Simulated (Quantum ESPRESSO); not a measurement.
# LiH (Fm-3m): potentials for phonons, part 2 of 3

Wanted: the same phonon run on LiH (Fm-3m) at several levels.

Quantum ESPRESSO 7.5; DFT LDA, scalar-relativistic, plane waves, PseudoDojo norm-conserving pseudopotentials.

So far. Step 2 (A probe with smearing): A gap of 2.7 eV opens on this mesh, so the crystal is taken as an insulator; the start stands at -4.1 GPa. Step 4 (Ground state): The cell stands at -0.043 GPa, close enough for phonons. The relaxed cell has a = 3.909 Å (conventional setting).

The database entry behind the starting cell differs from later determinations by our own check (the deuteride, about 0.2 % short), so it need not match the best structure at ambient conditions.

### 5. Linear response at Γ

At q = 0 one unit cell holds all displacements; symmetry groups them into irreducible representations that are solved one by one. The response to a field gives ε∞ and the Born charges, which polar modes need.

ph.in reads:

```
phonons
 &inputph
    prefix='x',
    outdir='./tmp',
    fildyn='g.dyn',
    tr2_ph=1.0d-18,
    epsil=.true.,
 /
0.000000000000 0.000000000000 0.000000000000
```

On the command line:

```sh
OMP_NUM_THREADS=1 mpirun -n 4 ph.x -nk 4 -in ph.in > ph.out
```

Log:

```text
[banners, grids, parts of the stress and lines that vanish by symmetry left out]
[banner, memory and clock lines left out]
Program PHONON v.7.5

     ./tmp/x.save/

     IMPORTANT: XC functional enforced from input :
     Exchange-correlation= PW
                           (   1   4   0   0   0   0   0)
     Any further DFT definition will be discarded
     Please, verify this is what you really want

     G-vector sticks info

     Reading collected, re-writing distributed wavefunctions in ./tmp/

     Number and degeneracy of irreps per q-point
       N         xq(1)         xq(2)         xq(3)   N irreps
       1   0.000000000   0.000000000   0.000000000       2
        3   3

     Calculation of q =    0.0000000   0.0000000   0.0000000

     phonons

     bravais-lattice index     =            0
     lattice parameter (alat)  =       5.2238  a.u.
     unit-cell volume          =     100.7934 (a.u.)^3
     number of atoms/cell      =            2
     number of atomic types    =            2
     kinetic-energy cut-off    =      74.0000  Ry
     charge density cut-off    =     296.0000  Ry
     convergence threshold     =      1.0E-18
     beta                      =       0.7000
     number of iterations used =            4
     Exchange-correlation= PW
                           (   1   4   0   0   0   0   0)

     celldm(1)=    5.22375  celldm(2)=    0.00000  celldm(3)=    0.00000
     celldm(4)=    0.00000  celldm(5)=    0.00000  celldm(6)=    0.00000

     crystal axes: (cart. coord. in units of alat)
               a(1) = ( -0.7071  0.0000  0.7071 )
               a(2) = (  0.0000  0.7071  0.7071 )
               a(3) = ( -0.7071  0.7071  0.0000 )

     reciprocal axes: (cart. coord. in units 2 pi/alat)
               b(1) = ( -0.7071 -0.7071  0.7071 )
               b(2) = (  0.7071  0.7071  0.7071 )
               b(3) = ( -0.7071  0.7071 -0.7071 )

     Atoms inside the unit cell:

     Cartesian axes

     site n.  atom      mass           positions (alat units)
        1  Li      6.9400   tau(    1) = (    0.00000    0.00000    0.00000  )
        2  H       1.0080   tau(    2) = (   -0.70711    0.70711    0.70711  )

     Computing dynamical matrix for
                    q = (   0.0000000   0.0000000   0.0000000 )

     49 Sym.Ops. (with q -> -q+G )

     G cutoff =  204.5958  (   8657 G-vectors)     FFT grid: ( 30, 30, 30)
     number of k points=    72
                       cart. coord. in units 2pi/alat
        k(    1) = (   0.0000000   0.0000000   0.0000000), wk =   0.0011574
        k(    2) = (  -0.0589256   0.0589256  -0.0589256), wk =   0.0092593
        k(    3) = (  -0.1178511   0.1178511  -0.1178511), wk =   0.0092593
        [... further k-points left out ...]

     PseudoPot. # 1 for Li read from file:
     ./pseudo/Li.upf
     Pseudo is Norm-conserving, Zval =  3.0
     Using radial grid of 1944 points,  4 beta functions with:
                l(1) =   0
                l(2) =   0
                l(3) =   1
                l(4) =   1

     PseudoPot. # 2 for H  read from file:
     ./pseudo/H.upf
     Pseudo is Norm-conserving, Zval =  1.0
     Using radial grid of 1180 points,  3 beta functions with:
                l(1) =   0
                l(2) =   0
                l(3) =   1

     Mode symmetry, O_h (m-3m)  point group:

     Electric field:
     Dielectric constant
     Born effective charges as d Force / d E

     Atomic displacements:
     There are    2 irreducible representations

     Representation     1      3 modes -  To be done

     Representation     2      3 modes -  To be done

     Alpha used in Ewald sum =   2.8000

     Electric Fields Calculation

      iter #   1   av.it.:   4.6
      thresh= 1.000E-02 alpha_mix =  0.700 |ddv_scf|^2 =  2.601E-08

      iter #   2   av.it.:   7.5
      thresh= 1.613E-05 alpha_mix =  0.700 |ddv_scf|^2 =  1.239E-09

      iter #   3   av.it.:   7.6
      thresh= 3.520E-06 alpha_mix =  0.700 |ddv_scf|^2 =  9.124E-12

      iter #   4   av.it.:   7.5
      thresh= 3.021E-07 alpha_mix =  0.700 |ddv_scf|^2 =  1.835E-14

      iter #   5   av.it.:   8.0
      thresh= 1.354E-08 alpha_mix =  0.700 |ddv_scf|^2 =  2.596E-17

      iter #   6   av.it.:   8.0
      thresh= 5.095E-10 alpha_mix =  0.700 |ddv_scf|^2 =  3.760E-19

     End of electric fields calculation

          Dielectric constant in cartesian axis

          (       5.009671489       0.000000000      -0.000000000 )
          (      -0.000000000       5.009671489      -0.000000000 )
          (      -0.000000000       0.000000000       5.009671489 )

          Effective charges (d Force / dE) in cartesian axis without acoustic sum rule applied (asr)

           atom    1  Li    Mean Z*:        1.02671
      Ex  (        1.02671       -0.00000       -0.00000 )
      Ey  (       -0.00000        1.02671        0.00000 )
      Ez  (       -0.00000        0.00000        1.02671 )
           atom    2  H     Mean Z*:       -1.02746
      Ex  (       -1.02746        0.00000        0.00000 )
      Ey  (        0.00000       -1.02746       -0.00000 )
      Ez  (        0.00000       -0.00000       -1.02746 )

          Effective charges Sum: Mean:       -0.00075
             -0.00075       -0.00000        0.00000
             -0.00000       -0.00075        0.00000
              0.00000        0.00000       -0.00075

          Effective charges (d Force / dE) in cartesian axis with asr applied:
           atom    1  Li    Mean Z*:        1.02709
      E*x (        1.02709       -0.00000       -0.00000 )
      E*y (       -0.00000        1.02709        0.00000 )
      E*z (       -0.00000        0.00000        1.02709 )
           atom    2  H     Mean Z*:       -1.02709
      E*x (       -1.02709        0.00000        0.00000 )
      E*y (        0.00000       -1.02709       -0.00000 )
      E*z (        0.00000       -0.00000       -1.02709 )

     Representation #   1 modes #   1   2   3

     Self-consistent Calculation

      iter #   1   av.it.:   4.1
      thresh= 1.000E-02 alpha_mix =  0.700 |ddv_scf|^2 =  7.709E-09

      iter #   2   av.it.:   7.9
      thresh= 8.780E-06 alpha_mix =  0.700 |ddv_scf|^2 =  3.175E-10

      iter #   3   av.it.:   7.9
      thresh= 1.782E-06 alpha_mix =  0.700 |ddv_scf|^2 =  6.370E-13

      iter #   4   av.it.:   8.1
      thresh= 7.981E-08 alpha_mix =  0.700 |ddv_scf|^2 =  3.341E-15

      iter #   5   av.it.:   8.0
      thresh= 5.780E-09 alpha_mix =  0.700 |ddv_scf|^2 =  2.533E-17

      iter #   6   av.it.:   7.9
      thresh= 5.033E-10 alpha_mix =  0.700 |ddv_scf|^2 =  2.181E-19

     End of self-consistent calculation

     Convergence has been achieved

     Representation #   2 modes #   4   5   6

     Self-consistent Calculation

      iter #   1   av.it.:   5.5
      thresh= 1.000E-02 alpha_mix =  0.700 |ddv_scf|^2 =  3.177E-07

      iter #   2   av.it.:   8.3
      thresh= 5.637E-05 alpha_mix =  0.700 |ddv_scf|^2 =  1.215E-08

      iter #   3   av.it.:   8.3
      thresh= 1.102E-05 alpha_mix =  0.700 |ddv_scf|^2 =  1.707E-11

      iter #   4   av.it.:   8.0
      thresh= 4.132E-07 alpha_mix =  0.700 |ddv_scf|^2 =  8.240E-14

      iter #   5   av.it.:   8.1
      thresh= 2.870E-08 alpha_mix =  0.700 |ddv_scf|^2 =  9.347E-16

      iter #   6   av.it.:   8.2
      thresh= 3.057E-09 alpha_mix =  0.700 |ddv_scf|^2 =  2.399E-18

      iter #   7   av.it.:   7.6
      thresh= 1.549E-10 alpha_mix =  0.700 |ddv_scf|^2 =  3.468E-22

     End of self-consistent calculation

     Convergence has been achieved

     Number of q in the star =    1
     List of q in the star:
          1   0.000000000   0.000000000   0.000000000

          Dielectric constant in cartesian axis

          (       5.009671489       0.000000000      -0.000000000 )
          (      -0.000000000       5.009671489      -0.000000000 )
          (      -0.000000000       0.000000000       5.009671489 )

          Effective charges (d Force / dE) in cartesian axis without acoustic sum rule applied (asr)

           atom    1  Li    Mean Z*:        1.02671
      Ex  (        1.02671       -0.00000       -0.00000 )
      Ey  (       -0.00000        1.02671        0.00000 )
      Ez  (       -0.00000        0.00000        1.02671 )
           atom    2  H     Mean Z*:       -1.02746
      Ex  (       -1.02746        0.00000        0.00000 )
      Ey  (        0.00000       -1.02746       -0.00000 )
      Ez  (        0.00000       -0.00000       -1.02746 )

          Effective charges Sum: Mean:       -0.00075
             -0.00075       -0.00000        0.00000
             -0.00000       -0.00075        0.00000
              0.00000        0.00000       -0.00075

          Effective charges (d Force / dE) in cartesian axis with asr applied:
           atom    1  Li    Mean Z*:        1.02709
      E*x (        1.02709       -0.00000       -0.00000 )
      E*y (       -0.00000        1.02709        0.00000 )
      E*z (       -0.00000        0.00000        1.02709 )
           atom    2  H     Mean Z*:       -1.02709
      E*x (       -1.02709        0.00000        0.00000 )
      E*y (        0.00000       -1.02709       -0.00000 )
      E*z (        0.00000       -0.00000       -1.02709 )

     Diagonalizing the dynamical matrix

     q = (    0.000000000   0.000000000   0.000000000 )

 **************************************************************************
     freq (    1) =       0.032737 [THz] =       1.091984 [cm-1]
     freq (    2) =       0.032737 [THz] =       1.091984 [cm-1]
     freq (    3) =       0.032737 [THz] =       1.091984 [cm-1]
     freq (    4) =      19.411655 [THz] =     647.503105 [cm-1]
     freq (    5) =      19.411655 [THz] =     647.503105 [cm-1]
     freq (    6) =      19.411655 [THz] =     647.503105 [cm-1]
 **************************************************************************

     Mode symmetry, O_h (m-3m)  point group:

     freq (   1-   3) =          1.1  [cm-1]   --> T_1u G_15  G_4- I
     freq (   4-   6) =        647.5  [cm-1]   --> T_1u G_15  G_4- I
```

Elapsed: 13 s, on 4 MPI ranks of Arm Neoverse V1, shared host.

Read from the output:

```yaml
miss_of_the_charge_sum_rule: 7.50e-4 e
largest_acoustic_frequency_at_the_zone_centre_before_the_sum_rule: 1.09 cm⁻¹
highest_optical_zone_centre_mode_no_lo_to_term: 647.5 cm⁻¹
lowest_optical_zone_centre_mode: 647.5 cm⁻¹
mean_high_frequency_dielectric_constant: 5.010
largest_born_charge_in_size_third_of_the_trace: 1.028 e
```

Born charge (rows field, columns displacement), before the sum rule (e), principal values of the symmetric part by kind of site:

```csv
atom,atoms with these values,low,middle,high,mean
Li1,1,1.03,1.03,1.03,1.03
H2,1,-1.03,-1.03,-1.03,-1.03
```

In full for H2:

```
-1.03  0.00  0.00
 0.00 -1.03  0.00
 0.00  0.00 -1.03
```

High-frequency dielectric tensor:

```
5.01 0.00 0.00
0.00 5.01 0.00
0.00 0.00 5.01
```

The acoustic modes at Γ come out as far as 1.1 cm⁻¹ from zero, where they should vanish, a small numerical error; the Born charges miss their sum rule by 7.5e-4 e, which is good.

### 6. Zone-centre analysis

A rigid shift of the crystal must cost nothing, but grids and finite bases break this; the acoustic sum rule is imposed before the matrix is diagonalised again. With Born charges the intensities follow, and the static dielectric tensor.

dynmat.in reads:

```
 &input
    fildyn='g.dyn',
    asr='simple',
    fileig='dynmat.eig',
    lperm=.true.,
 /
```

On the command line:

```sh
dynmat.x -in dynmat.in > dynmat.out
```

Log:

```text
[banner, memory and clock lines left out]
Program DYNMAT v.7.5

     Reading Dynamical Matrix from file g.dyn
     ...Force constants read
     ...epsilon and Z* read
     A direction for q was not specified:TO-LO splitting will be absent

     Polarizability (A^3 units)
     multiply by 0.427980 for Clausius-Mossotti correction
         4.765786   -0.000000   -0.000000
         0.000000    4.765786    0.000000
        -0.000000   -0.000000    4.765786

     IR activities are in (D/A)^2/amu units

# mode   [cm-1]    [THz]      IR
    1     -0.00   -0.0000    0.0000
    2      0.00    0.0000    0.0000
    3      0.00    0.0000    0.0000
    4    647.51   19.4118   27.6516
    5    647.51   19.4118   27.6516
    6    647.51   19.4118   27.6516

Electronic dielectric permittivity tensor (relative, adimensional)
         5.009671   -0.000000   -0.000000
         0.000000    5.009671    0.000000
        -0.000000   -0.000000    5.009671

 ... with zone-center polar mode contributions
        14.427408   -0.000000   -0.000000
        -0.000000   14.427408    0.000000
        -0.000000    0.000000   14.427408
```

Elapsed: 0.45 s, on 1 thread.

This step gave:

```yaml
mean_static_dielectric_constant: 14.43
```

Unit eigenvectors of the mass-weighted matrix after the sum rule; no LO-TO term. The modes at Γ (shares of kinetic energy by element, %):

```csv
mode,frequency (cm⁻¹),symmetry,Li %,H %
1,0.0,acoustic,87,13
2,0.0,acoustic,87,13
3,0.0,acoustic,87,13
4,647.5,T1u,13,87
5,647.5,T1u,13,87
6,647.5,T1u,13,87
```

Displacements in mode 6 (647.5 cm⁻¹), the largest set to 1:
```
Li1  0.00  0.00 -0.15
H2   0.00  0.00  1.00
```

Degenerate modes summed, no LO-TO term. Lines of the infrared spectrum (strongest = 100):

```csv
position (cm⁻¹),lines merged,label,"IR intensity, relative"
648,3,T1u,100
```

Static dielectric tensor (ions relaxed, fixed cell):

```
14.43  0.00  0.00
 0.00 14.43  0.00
 0.00  0.00 14.43
```

The rule moves no optical mode by more than 0.1 cm⁻¹.

### 7. The LO-TO splitting (1 0 0)

A longitudinal polar mode sets up a macroscopic field that stiffens it; the term hangs on the direction from which q goes to zero.

dynmat.in reads:

```
 &input
    fildyn='g.dyn',
    asr='simple',
    fileig='dynmat.eig',
    q(1)=1.0,
    q(2)=0.0,
    q(3)=0.0,
 /
```

On the command line:

```sh
dynmat.x -in dynmat.in > dynmat.out
```

Log:

```text
[banner, memory and clock lines left out]
Program DYNMAT v.7.5

     Reading Dynamical Matrix from file g.dyn
     ...Force constants read
     ...epsilon and Z* read

     Polarizability (A^3 units)
     multiply by 0.427980 for Clausius-Mossotti correction
         4.765786   -0.000000   -0.000000
         0.000000    4.765786    0.000000
        -0.000000   -0.000000    4.765786

     IR activities are in (D/A)^2/amu units

# mode   [cm-1]    [THz]      IR
    1     -0.00   -0.0000    0.0000
    2      0.00    0.0000    0.0000
    3      0.00    0.0000    0.0000
    4    647.51   19.4118   27.6516
    5    647.51   19.4118   27.6516
    6   1098.84   32.9425   27.6516
```

Run time: 0.45 s. Hardware: 1 thread.

Read from the output:

```
highest mode moved by the LO-TO term : 1099 cm⁻¹
```

Zone-centre frequencies as printed; negative means imaginary. Modes:

```csv
mode,frequency (cm⁻¹)
1,0
2,0
3,0
4,647.5
5,647.5
6,1099
```

The field moves one mode, from 648 to 1099 cm⁻¹; the others stay.

### 8. Relaxing the cell and atoms, LDA, JTH PAW

Each level has its own equilibrium cell, and frequencies belong to that cell.

The potential files change with the level, under the same file names as before.

This step: DFT LDA, scalar-relativistic, plane waves, JTH PAW pseudopotentials (Quantum ESPRESSO 7.5).

relax.in reads:

```
 &control
    calculation='vc-relax',
    prefix='x',
    outdir='./tmp',
    pseudo_dir='./pseudo',
    tprnfor=.true.,
    tstress=.true.,
    forc_conv_thr=2.0d-05,
    etot_conv_thr=1.0d-07,
    nstep=40,
 /
 &system
    ibrav=0,
    nat=2,
    ntyp=2,
    ecutwfc=50.0,
    ecutrho=250.0,
    occupations='fixed',
    nbnd=4,
 /
 &electrons
    conv_thr=1.0d-11,
    mixing_beta=0.7,
    electron_maxstep=100,
 /
 &ions
 /
 &cell
    press_conv_thr=0.2,
 /
ATOMIC_SPECIES
 Li      6.9400  Li.upf
 H       1.0080  H.upf
CELL_PARAMETERS angstrom
    -1.954647871    0.000000000    1.954647871
     0.000000000    1.954647871    1.954647871
    -1.954647871    1.954647871    0.000000000
ATOMIC_POSITIONS crystal
 Li     0.000000000   0.000000000   0.000000000
 H      0.500000000   0.500000000   0.500000000
K_POINTS automatic
 12 12 12 0 0 0
```

On the command line:

```sh
OMP_NUM_THREADS=1 mpirun -n 4 pw.x -nk 4 -in relax.in > relax.out
```

Log:

```text
[banners, grids, parts of the stress and lines that vanish by symmetry left out]
[banner, memory and clock lines left out]
Program PWSCF v.7.5

[...]
kinetic-energy cutoff     =      50.0000  Ry
     charge density cutoff     =     250.0000  Ry
     scf convergence threshold =      1.0E-11
[...]
energy convergence thresh.=      1.0E-07
     force convergence thresh. =      2.0E-05
     press convergence thresh. =      2.0E-01
     Exchange-correlation= SLA PW NOGX NOGC
                           (   1   4   0   0   0   0   0)
[...]
48 Sym. Ops., with inversion, found
[...]
number of k points=    72
[...]
End of self-consistent calculation
[...]
highest occupied, lowest unoccupied level (ev):     1.1389    3.6627
!    total energy              =     -16.03771687 Ry
[...]
convergence has been achieved in   7 iterations
[...]
scf convergence threshold =      1.0E-13
[...]
press convergence thresh. =      2.0E-01
     Exchange-correlation= SLA PW NOGX NOGC
                           (   1   4   0   0   0   0   0)
[...]
48 Sym. Ops., with inversion, found
[...]
number of k points=    72
[...]
c_bands:  1 eigenvalues not converged
     c_bands:  1 eigenvalues not converged
[...]
End of self-consistent calculation
[...]
highest occupied, lowest unoccupied level (ev):     1.1594    3.6791
!    total energy              =     -16.03770903 Ry
[...]
convergence has been achieved in  10 iterations
[...]
atom    1 type  1   force =     0.00000000   -0.00000000    0.00000000
     atom    2 type  2   force =    -0.00000000    0.00000000   -0.00000000
     Total force =     0.000000     Total SCF correction =     0.000000
[...]
total   stress  (Ry/bohr**3)                   (kbar)     P=       -0.06
[...]
XML data file, charge density, pseudopotentials, collected wavefunctions
```

Wall time 5.1 s (4 MPI ranks).

The steps of the relaxation:

```csv
step,energy less that of the first step (eV),largest force (eV/Å),pressure (GPa),volume (Å³)
1,0.0000,0.0000,-0.15,14.94
2,0.0000,0.0000,-0.12,14.92
3,0.0000,0.0000,-0.07,14.91
4,0.0000,0.0000,0.00,14.88
5,0.0000,0.0000,0.00,14.88
6,0.0001,0.0000,-0.01,14.88
```

```csv
"conventional cell, symmetrised",before,after,change
a (Å),3.909,3.905,-0.1 %
b (Å),3.909,3.905,-0.1 %
c (Å),3.909,3.905,-0.1 %
volume (Å³/atom),7.47,7.44,-0.3 %
```

The relaxed structure:

```
Li H
1.0
    -1.95239    0.00000    1.95239
     0.00000    1.95239    1.95239
    -1.95239    1.95239    0.00000
Li H
1 1
Direct
  0.00000 0.00000 0.00000
  0.50000 0.50000 0.50000
```

This step gave:

```
volume per atom   : 7.442 Å³
pressure          : -0.006000 GPa
gap on the k-mesh : 2.520 eV
```

The volume changes by -0.3 % from the cell with which this run began.

### 9. Ground state, LDA, JTH PAW

scf.in reads:

```
 &control
    calculation='scf',
    prefix='x',
    outdir='./tmp',
    pseudo_dir='./pseudo',
    tprnfor=.true.,
    tstress=.true.,
 /
 &system
    ibrav=0,
    nat=2,
    ntyp=2,
    ecutwfc=50.0,
    ecutrho=250.0,
    occupations='fixed',
    nbnd=4,
 /
 &electrons
    conv_thr=1.0d-12,
    mixing_beta=0.7,
    electron_maxstep=100,
 /
ATOMIC_SPECIES
 Li      6.9400  Li.upf
 H       1.0080  H.upf
CELL_PARAMETERS angstrom
    -1.952387816    0.000000000    1.952387816
     0.000000000    1.952387816    1.952387816
    -1.952387816    1.952387816    0.000000000
ATOMIC_POSITIONS crystal
 Li     0.000000000   0.000000000   0.000000000
 H      0.500000000   0.500000000   0.500000000
K_POINTS automatic
 12 12 12 0 0 0
```

On the command line:

```sh
OMP_NUM_THREADS=1 mpirun -n 4 pw.x -nk 4 -in scf.in > scf.out
```

Log:

```text
[banners, grids, parts of the stress and lines that vanish by symmetry left out]
[banner, memory and clock lines left out]
Program PWSCF v.7.5

[...]
kinetic-energy cutoff     =      50.0000  Ry
     charge density cutoff     =     250.0000  Ry
     scf convergence threshold =      1.0E-12
[...]
Exchange-correlation= SLA PW NOGX NOGC
                           (   1   4   0   0   0   0   0)
[...]
48 Sym. Ops., with inversion, found
[...]
number of k points=    72
[...]
End of self-consistent calculation
[...]
highest occupied, lowest unoccupied level (ev):     1.1594    3.6791
!    total energy              =     -16.03770903 Ry
[...]
convergence has been achieved in   8 iterations
[...]
atom    1 type  1   force =     0.00000000    0.00000000   -0.00000000
     atom    2 type  2   force =    -0.00000000   -0.00000000    0.00000000
     Total force =     0.000000     Total SCF correction =     0.000000
[...]
total   stress  (Ry/bohr**3)                   (kbar)     P=       -0.06
[...]
XML data file, charge density, pseudopotentials, collected wavefunctions
```

The job ended after 1.6 s (4 MPI ranks; 6.1 s of CPU time).

(Continued in part 3 of 3.)

[Host names and launcher messages were left out of these logs when they were recorded.]

[Logs are printed without paths, hosts, clocks, repeated set-up lines and the standing remarks that a program may print on its own settings, such as how far it seeks lower states.]

[Hosts, paths, dates, database ids (printed as entryN), source tags and the programs' standing remarks are cut or masked in the printed files.]
